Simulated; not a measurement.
# Doping BeNi (Pm-3m) with electrons and holes, part 2 of 4

Aim: follow the density of states, λ and the resistivity of BeNi (Pm-3m) as electrons are added or removed on a uniform background.

DFT PBEsol, scalar-relativistic, plane waves, PAW; PAW set soft_1.

So far. Step 2 (Relaxation): The largest force is now zero by symmetry and the largest stress component 0.0031 GPa, small enough for phonons. The relaxed cell has a = 2.583 Å (conventional setting).

## Step 3: Coupling and resistivity: q 3×3×3, k 9×9×9, scattering 12×12×12 (continued)

The modes has structure finer than the step of the table below, so its rows give means over 25 cm⁻¹, whole bins alone (the curve runs from -10 to 537 cm⁻¹). Peaks (cm⁻¹: height): Be 502.5: 0.168; Ni 192.9: 0.0331, 230.8: 0.0411, 499.1: 0.0140.

Phonopy on the run's constants, 21x21x21 mesh, Gaussian sigma 3.9 cm⁻¹. The modes by wavenumber; means over each step; values in 1/cm⁻¹/cell:

```
wavenumber (cm⁻¹)       Be       Ni
               25   1.5e-5   9.9e-5
               50   5.8e-5   3.9e-4
               75   1.4e-4   9.7e-4
              100   2.6e-4  0.00194
              125   4.6e-4  0.00371
              150   8.7e-4  0.00750
              175  0.00200   0.0192
              200  0.00168   0.0318
              225  0.00157   0.0335
              250   3.7e-4   0.0126
              275   1.2e-5   7.5e-4
              300        0        0
              325        0        0
              350        0        0
              375        0        0
              400        0        0
              425        0        0
              450        0        0
              475  0.00247   1.1e-4
              500    0.105  0.00724
```

Harmonic mean-square displacement, third of the trace. U eq, by row:

```csv
T (K),Be1 U_eq (Å²),Ni2 U_eq (Å²)
0,0.00418,0.00145
100,0.0044,0.00175
300,0.00623,0.0037
600,0.01043,0.00707
```

By its own test the run is not converged in the mesh. λ = 0.369 and 8.07 μΩ cm at 300 K. The run's own test puts 56 % between its two finest meshes on the component of the resistivity at 300 K that moves most, so it is not converged. By the run's own test λ moves by 40 % between its two finest scattering meshes.

## Step 4: Electron–phonon run: 0.2 holes added a cell on a uniform background

Added charge moves the Fermi level through the bands.

input.yaml reads:

```yaml
crystal:
  lattice:
    - [2.5829451623, 0.0, 0.0]
    - [0.0, 2.5829451623, 0.0]
    - [0.0, 0.0, 2.5829451623]
  atoms:
    - { symbol: Be, position: [0.0, 0.0, 0.0] }
    - { symbol: Ni, position: [0.5, 0.5, 0.5] }
total_charge: 0.2
kpoints:
  mp_grid: { grid: [9, 9, 9] }
hamiltonian:
  xc: pbesol
  pseudopotentials: { kind: paw, paw: { folder: soft_1 }, xc_functional: pbe }
scf:
  occupations: { method: methfessel_paxton, width: 0.2 }
output:
  eigenvalues: true
phonons:
  method: dfpt
  qmesh: [3, 3, 3]
  temperatures: { t_max: 1000, t_step: 50 }
  qpath:
    path:
      - [[0.0, 0.0, 0.0], [0.0, 0.5, 0.0], [0.5, 0.5, 0.0], [0.0, 0.0, 0.0], [0.5, 0.5, 0.5], [0.0, 0.5, 0.0]]
      - [[0.5, 0.5, 0.5], [0.5, 0.5, 0.0]]
    npoints: 10
  electrical_resistivity:
    mesh: [12, 12, 12]
    temperatures: [20.0, 50.0, 77.0, 100.0, 150.0, 200.0, 300.0, 400.0, 600.0, 800.0]
```

The run is started by

```sh
dft run input.yaml --threads 4 --pin off --max-ram 12288MiB --backend cpu --events-out ev --progress --plain --runs-dir out
```

Numbers of over 12 decimals in the logs are rounded to 6 here.

Log:

```text
[...]
Crystal: 2 atoms, lattice volume = 17.232 Å³
Basis set: ecut = 420 eV, 341 PW (Γ), exchange–correlation on 36×36×36 points (8 copies of the dense FFT grid, shifted against one another)
Bands: 14, of which v1, the nominal top of the filled ones, is band 10 counted from 1 (9 counted from 0)
Symmetry: 48 space group operations
k-points: 35 of 729
[...]
SCF iter   1: F=—  HF=-5900.132299 eV  |F-HF|=—  |Δ(HF+E_count)|=         —  Δρ=2.27e-1  dr2=5.62e0  ethr=3.10e-3  ⟨swp⟩=4.3  Hψ=2282  notcnv=0
[...]
SCF iter   8: F=-5899.309782 eV  HF=-5899.309782 eV  |F-HF|=0.00e0  |Δ(HF+E_count)|=  2.73e-11  S|Δr|=    0.00e0  Δρ=5.60e-8  dr2=2.10e-13  ethr=1.00e-12  ⟨swp⟩=5.7  Hψ=2074  notcnv=0
SCF 1 converged in 8 iterations: F = -5899.309782 eV  dr2 = 2.10e-13
[...]
SCF iter   1: F=—  HF=-5900.132299 eV  |F-HF|=—  |Δ(HF+E_count)|=         —  Δρ=2.27e-1  dr2=5.62e0  ethr=3.10e-3  ⟨swp⟩=4.3  Hψ=2282  notcnv=0
[...]
SCF iter   8: F=-5899.309782 eV  HF=-5899.309782 eV  |F-HF|=0.00e0  |Δ(HF+E_count)|=  2.73e-11  S|Δr|=    0.00e0  Δρ=5.60e-8  dr2=2.10e-13  ethr=1.00e-12  ⟨swp⟩=3.0  Hψ=1288  notcnv=0
SCF 2 converged in 8 iterations: F = -5899.309782 eV  dr2 = 2.10e-13
[...]
SCF converged after 8 iterations
[...]
Free energy (F): -5899.309782 eV
[...]
Internal energy: -5899.310930 eV  (E = F + TS)
E sigma→0 (E₀):  -5899.310069 eV
Entropy (-TS):   0.001148 eV (0.574 meV/atom)
Fermi energy:    14.720138 eV
[...]
--- Band table (eV; the first three rows and the last of 35) ---
  k-point 0: bands = [... 6 lower, 11.3421, 13.6691, 13.6691, 13.6691, 22.2338, 22.2338, 22.2338, 29.5122]
  k-point 1: bands = [... 6 lower, 11.3898, 13.5271, 13.5271, 13.6790, 20.8256, 22.6260, 22.6260, 29.5740]
  k-point 2: bands = [... 6 lower, 11.5127, 13.1975, 13.1975, 13.7043, 18.3567, 23.7004, 23.7004, 29.7561]
  k-point 34: bands = [... 6 lower, 10.4620, 14.1363, 14.1363, 18.4510, 20.0671, 20.0671, 22.5760, 22.5760]
[...]
ASR residual: 4.540e-5 → 0.000e0 eV/Å²; symmetrization residual: 7.420e-8 eV/Å²
  ASR residual per site (eV/Å²): 4.54e-5 2.10e-5
  Γ frequencies (cm⁻¹): 0.00 0.00 0.00 501.73 501.73 501.73
--- Phonons (arbitrary-q DFPT): 4 irreducible q on the 3×3×3 mesh ---
[...]
interpolated dispersion: 62 rows × 6 modes
[...]
--- Electrical resistivity: potentials and phonons of a 3×3×3 supercell ---
[...]
at the Fermi level of each mesh (of a tensor a third of its trace):
[...]
12×12×12                     0.2076              5.4221    0.1147    0.1462          32.344
          6×6×6                     0.3192              4.9125    0.1486    0.2124          33.931
          3×3×3                     0.2320              6.3576    0.1260    0.1734          34.383
  resistivity on the deck's mesh, µΩ·cm:
[...]
20.00     2.6557e-4              no     2.6557e-4     2.6557e-4     2.6557e-4       6.3119e-4         5.7794e-4
     50.00     4.3591e-2              no     4.3591e-2     4.3591e-2     4.3591e-2       8.1117e-2         5.0572e-2
     77.00     2.4769e-1              no     2.4769e-1     2.4769e-1     2.4769e-1       3.6121e-1         2.5330e-1
    100.00     5.5260e-1              no     5.5260e-1     5.5260e-1     5.5260e-1       7.0360e-1         5.3070e-1
    150.00      1.4306e0              no      1.4306e0      1.4306e0      1.4306e0        1.6237e0          1.3095e0
    200.00      2.4535e0              no      2.4535e0      2.4535e0      2.4535e0        2.6814e0          2.2335e0
    300.00      4.6302e0              no      4.6302e0      4.6302e0      4.6302e0        4.9217e0          4.2335e0
    400.00      6.7818e0              no      6.7818e0      6.7818e0      6.7818e0        7.1839e0          6.2226e0
    600.00      1.0934e1              no      1.0934e1      1.0934e1      1.0934e1        1.1793e1          1.0055e1
    800.00      1.4967e1              no      1.4967e1      1.4967e1      1.4967e1        1.6575e1          1.3762e1
[...]
Hall coefficient in a weak field at 20 K (a third of the trace): 4.736e-10 m³/C (how far it moves between the two finest meshes is not known); by each state's relaxation time: 5.130e-10 m³/C; by a constant relaxation time: 8.806e-11 m³/C
[...]
vibrations of 27 cells: unjudged by the run; compare a larger repeat
[...]
```

Run time: 57 s. Hardware: 4 threads of INTEL XEON PLATINUM 8581C at 2.10GHz (Emerald Rapids), shared host; peak memory 2.5 GiB; 3.6 min of CPU time.

This step gave:

- zero point energy: 0.1326 eV/cell
- highest frequency, solved or plainly interpolated: 572.6 cm⁻¹
- Debye temperature (second moment): 723 K
- resistivity at 300 K: 4.63 μΩ cm
- coupling constant λ: 0.1147
- density of states at the Fermi level: 0.2076 states/eV a spin and cell
- log mean phonon energy ħω_log: 32.34 meV
- transport coupling constant λ_tr: 0.1462, 0.1462, 0.1462 (xx, yy, zz)
- Drude plasma energy: 5.422, 5.422, 5.422 eV (xx, yy, zz)
- resistivity times mean free path: 13.01, 13.01, 13.01 × 10⁻¹⁶ Ω m² (xx, yy, zz)
- second-moment phonon energy ħω₂: 41.79 meV, from the broadened α²F curve
- coupling λ by branch: 0.0317, 0.0221, 0.0232, 0.00977, 0.00806, 0.0198 (branches by rank of frequency)

Some points of the scattering mesh along the symmetry lines, up to three branches each (those of largest λ), at most 39 rows; the frequencies are those of the scattering step, which can differ from the solved and plainly interpolated ones; single rows converge slowly. Mode couplings:

```
    q1      q2      q3  branch  ħω (meV)      λ_q  half width (meV)
     0  0.3333       0       1     21.36  0.00195           5.79e-4
     0  0.3333       0       3     29.49   0.0193            0.0109
     0  0.3333       0       6     67.86    0.107              0.32
0.1667     0.5       0       2     25.35   0.0262             0.011
0.1667     0.5       0       3     30.53   0.0157           0.00954
0.1667     0.5       0       6     65.07    0.034             0.094
   0.5     0.5       0       1     22.83   0.0939            0.0319
   0.5     0.5       0       2     22.83   0.0939            0.0319
   0.5     0.5       0       3     26.84   0.0746             0.035
0.1667  0.1667       0       1     13.54   0.0344           0.00411
0.1667  0.1667       0       2      16.3   0.0315           0.00545
0.1667  0.1667       0       3     23.83   0.0447            0.0166
  0.25    0.25    0.25       3     29.56  0.00758           0.00432
  0.25    0.25    0.25       4     62.46   0.0151            0.0384
  0.25    0.25    0.25       5     62.46   0.0151            0.0384
0.4167     0.5  0.4167       2     32.25  1.19e-6           8.07e-7
0.4167     0.5  0.4167       4     63.87  2.64e-6           7.01e-6
0.4167     0.5  0.4167       5     64.08  4.12e-5           1.10e-4
0.0833     0.5  0.0833       1     25.04   0.0182           0.00744
0.0833     0.5  0.0833       3     31.93   0.0128           0.00854
0.0833     0.5  0.0833       6     66.34   0.0451             0.129
   0.5     0.5  0.3333       1     31.34  0.00156           9.98e-4
   0.5     0.5  0.3333       2     31.34  0.00156           9.98e-4
   0.5     0.5  0.3333       3     31.56   0.0669            0.0434
   0.5     0.5       0       1     22.83   0.0939            0.0319
   0.5     0.5       0       2     22.83   0.0939            0.0319
   0.5     0.5       0       3     26.84   0.0746             0.035
```

By its own test the run is not converged in the mesh. λ = 0.115 and 4.63 μΩ cm at 300 K, against 0.369 and 8.07 in the neutral cell (-68.9 % and -42.6 %). N(E_F) moves by -89.7 % and the coupling-weighted phonon energy by +16.9 %; λ goes as N/ω², which would give -92.5 % if the matrix elements stayed. The run's own test puts 63 % between its two finest meshes on the component of the resistivity at 300 K that moves most, more than that change; on the next coarser mesh the mean ρ changes by -40.1 % between the two runs, against -42.6 % on the finest. By the run's own test λ moves by 30 % between its two finest scattering meshes.

## Step 5: Electron–phonon run: 0.2 electrons added a cell on a uniform background

Added charge moves the Fermi level through the bands.

input.yaml: that of step 4 with these lines changed.

```diff
@@ -8,3 +8,3 @@
     - { symbol: Ni, position: [0.5, 0.5, 0.5] }
-total_charge: 0.2
+total_charge: -0.2
 kpoints:
```

Log:

```text
[...]
Crystal: 2 atoms, lattice volume = 17.232 Å³
Basis set: ecut = 420 eV, 341 PW (Γ), exchange–correlation on 36×36×36 points (8 copies of the dense FFT grid, shifted against one another)
Bands: 15, of which v1, the nominal top of the filled ones, is band 10 counted from 1 (9 counted from 0)
Symmetry: 48 space group operations
k-points: 35 of 729
[...]
SCF iter   1: F=—  HF=-5894.441599 eV  |F-HF|=—  |Δ(HF+E_count)|=         —  Δρ=2.75e-1  dr2=8.36e0  ethr=3.10e-3  ⟨swp⟩=4.9  Hψ=2427  notcnv=0
[...]
SCF iter   8: F=-5893.244398 eV  HF=-5893.244398 eV  |F-HF|=2.73e-12  |Δ(HF+E_count)|=  9.19e-11  S|Δr|=    0.00e0  Δρ=2.77e-7  dr2=7.01e-12  ethr=1.00e-12  ⟨swp⟩=6.6  Hψ=2747  notcnv=0
SCF 1 converged in 8 iterations: F = -5893.244398 eV  dr2 = 7.01e-12
[...]
SCF iter   1: F=—  HF=-5894.441599 eV  |F-HF|=—  |Δ(HF+E_count)|=         —  Δρ=2.75e-1  dr2=8.36e0  ethr=3.10e-3  ⟨swp⟩=4.9  Hψ=2427  notcnv=0
[...]
SCF iter   8: F=-5893.244398 eV  HF=-5893.244398 eV  |F-HF|=3.64e-12  |Δ(HF+E_count)|=  9.19e-11  S|Δr|=    0.00e0  Δρ=2.77e-7  dr2=7.02e-12  ethr=1.00e-12  ⟨swp⟩=2.2  Hψ=1715  notcnv=0
SCF 2 converged in 8 iterations: F = -5893.244398 eV  dr2 = 7.02e-12
[...]
SCF converged after 8 iterations
[...]
Free energy (F): -5893.244398 eV
[...]
Internal energy: -5893.233690 eV  (E = F + TS)
E sigma→0 (E₀):  -5893.241721 eV
Entropy (-TS):   -0.010708 eV (-5.354 meV/atom)
Fermi energy:    15.394435 eV
[...]
--- Band table (eV; the first three rows and the last of 35) ---
  k-point 0: bands = [... 6 lower, 11.5114, 13.9283, 13.9283, 13.9283, 21.9658, 21.9658, 21.9658, 29.3746, ... 1 higher]
  k-point 1: bands = [... 6 lower, 11.5626, 13.7747, 13.7747, 13.9388, 20.6074, 22.3682, 22.3682, 29.4238, ... 1 higher]
  k-point 2: bands = [... 6 lower, 11.6946, 13.4217, 13.4217, 13.9653, 18.2352, 23.4624, 23.4624, 29.5686, ... 1 higher]
  k-point 34: bands = [... 6 lower, 10.4920, 14.4266, 14.4266, 18.3448, 19.9560, 19.9560, 22.4546, 22.4546, ... 1 higher]
[...]
ASR residual: 1.132e-4 → 0.000e0 eV/Å²; symmetrization residual: 6.012e-8 eV/Å²
  ASR residual per site (eV/Å²): 5.03e-5 1.13e-4
  Γ frequencies (cm⁻¹): 0.00 0.00 0.00 496.91 496.91 496.91
--- Phonons (arbitrary-q DFPT): 4 irreducible q on the 3×3×3 mesh ---
[...]
interpolated dispersion: 62 rows × 6 modes
[...]
--- Electrical resistivity: potentials and phonons of a 3×3×3 supercell ---
[...]
at the Fermi level of each mesh (of a tensor a third of its trace):
[...]
12×12×12                     0.5436              7.0533    0.2779    0.3640          27.274
          6×6×6                     0.6290              5.9752    0.2431    0.4585          29.812
          3×3×3                     0.1791              6.7450    0.1861    0.2316          33.526
  resistivity on the deck's mesh, µΩ·cm:
[...]
20.00     4.6096e-4              no     4.6096e-4     4.6096e-4     4.6096e-4       2.2943e-3         7.4287e-4
     50.00     8.5481e-2              no     8.5481e-2     8.5481e-2     8.5481e-2       1.8686e-1         8.9791e-2
     77.00     4.6717e-1              no     4.6717e-1     4.6717e-1     4.6717e-1       7.1218e-1         4.3886e-1
    100.00     9.9800e-1              no     9.9800e-1     9.9800e-1     9.9800e-1        1.3030e0         8.9403e-1
    150.00      2.4227e0              no      2.4227e0      2.4227e0      2.4227e0        2.7726e0          2.1074e0
    200.00      3.9963e0              no      3.9963e0      3.9963e0      3.9963e0        4.3530e0          3.4678e0
    300.00      7.2231e0              no      7.2231e0      7.2231e0      7.2231e0        7.5720e0          6.2856e0
    400.00      1.0384e1              no      1.0384e1      1.0384e1      1.0384e1        1.0755e1          9.0549e0
    600.00      1.6439e1              no      1.6439e1      1.6439e1      1.6439e1        1.6950e1          1.4364e1
    800.00      2.2127e1              no      2.2127e1      2.2127e1      2.2127e1        2.2919e1          1.9350e1
[...]
vibrations of 27 cells: unjudged by the run; compare a larger repeat
[...]
```

The job ended after 60 s (4 threads; peak memory 2.7 GiB).

This step gave:

```
zero point energy                                 : 0.1274 eV/cell
highest frequency, solved or plainly interpolated : 504.6 cm⁻¹
Debye temperature (second moment)                 : 695 K
resistivity at 300 K                              : 7.223 μΩ cm
coupling constant λ                               : 0.2779
density of states at the Fermi level              : 0.5436 states/eV a spin and cell
log mean phonon energy ħω_log                     : 27.27 meV
transport coupling constant λ_tr                  : 0.364, 0.364, 0.364 (xx, yy, zz)
Drude plasma energy                               : 7.053, 7.053, 7.053 eV (xx, yy, zz)
resistivity times mean free path                  : 6.417, 6.417, 6.417 × 10⁻¹⁶ Ω m² (xx, yy, zz)
second-moment phonon energy ħω₂                   : 35.18 meV, from the broadened α²F curve
coupling λ by branch                              : 0.102, 0.064, 0.0493, 0.0294, 0.0173, 0.016 (branches by rank of frequency)
```

Some points of the scattering mesh along the symmetry lines, up to three branches each (those of largest λ), at most 39 rows; the frequencies are those of the scattering step, which can differ from the solved and plainly interpolated ones; single rows converge slowly. Mode couplings:

```
    q1      q2      q3  branch  ħω (meV)     λ_q  half width (meV)
     0  0.3333       0       1     20.95  0.0116           0.00871
     0  0.3333       0       3     29.21  0.0242            0.0353
     0  0.3333       0       4      58.8   0.129             0.764
0.1667     0.5       0       1     23.04   0.169             0.153
0.1667     0.5       0       2     24.26  0.0203            0.0204
0.1667     0.5       0       4     58.85  0.0507               0.3
   0.5     0.5       0       1     19.82   0.112            0.0751
   0.5     0.5       0       2     19.82   0.112            0.0751
   0.5     0.5       0       3     25.36  0.0488            0.0537
0.1667  0.1667       0       1     13.13   0.266            0.0781
0.1667  0.1667       0       3     23.55  0.0975            0.0924
0.1667  0.1667       0       5     61.45  0.0548             0.353
  0.25    0.25    0.25       1     23.42  0.0176            0.0165
  0.25    0.25    0.25       3      27.8  0.0472            0.0623
  0.25    0.25    0.25       6     61.27   0.019             0.122
0.4167     0.5  0.4167       1     29.14   0.138               0.2
0.4167     0.5  0.4167       2     29.33   0.122             0.179
0.4167     0.5  0.4167       3     29.46   0.156             0.231
0.0833     0.5  0.0833       1     23.36  0.0963            0.0897
0.0833     0.5  0.0833       2     24.29  0.0602            0.0606
0.0833     0.5  0.0833       4      58.5  0.0618             0.361
   0.5     0.5  0.3333       1     28.58   0.105             0.147
   0.5     0.5  0.3333       2     28.58   0.105             0.147
   0.5     0.5  0.3333       3      28.8   0.145             0.205
   0.5     0.5       0       1     19.82   0.112            0.0751
   0.5     0.5       0       2     19.82   0.112            0.0751
   0.5     0.5       0       3     25.36  0.0488            0.0537
```

The self-energy step met imaginary modes, so this run fell back to plain Fourier phonons and is not comparable with runs that kept it. By its own test the run is not converged in the mesh. λ = 0.278 and 7.22 μΩ cm at 300 K, against 0.369 and 8.07 in the neutral cell (-24.7 % and -10.5 %). The run's own test puts 58 % between its two finest meshes on the component of the resistivity at 300 K that moves most, more than that change; on the next coarser mesh the mean ρ changes by -9.7 % between the two runs, against -10.5 % on the finest. By the run's own test λ moves by 13 % between its two finest scattering meshes.

(Continued in part 3 of 4.)

[Logs are printed without paths, hosts, clocks, repeated set-up lines and the standing remarks that a program may print on its own settings, such as how far it seeks lower states.]

[Hosts, paths, dates, database ids (printed as entryN), source tags and the programs' standing remarks are cut or masked in the printed files.]
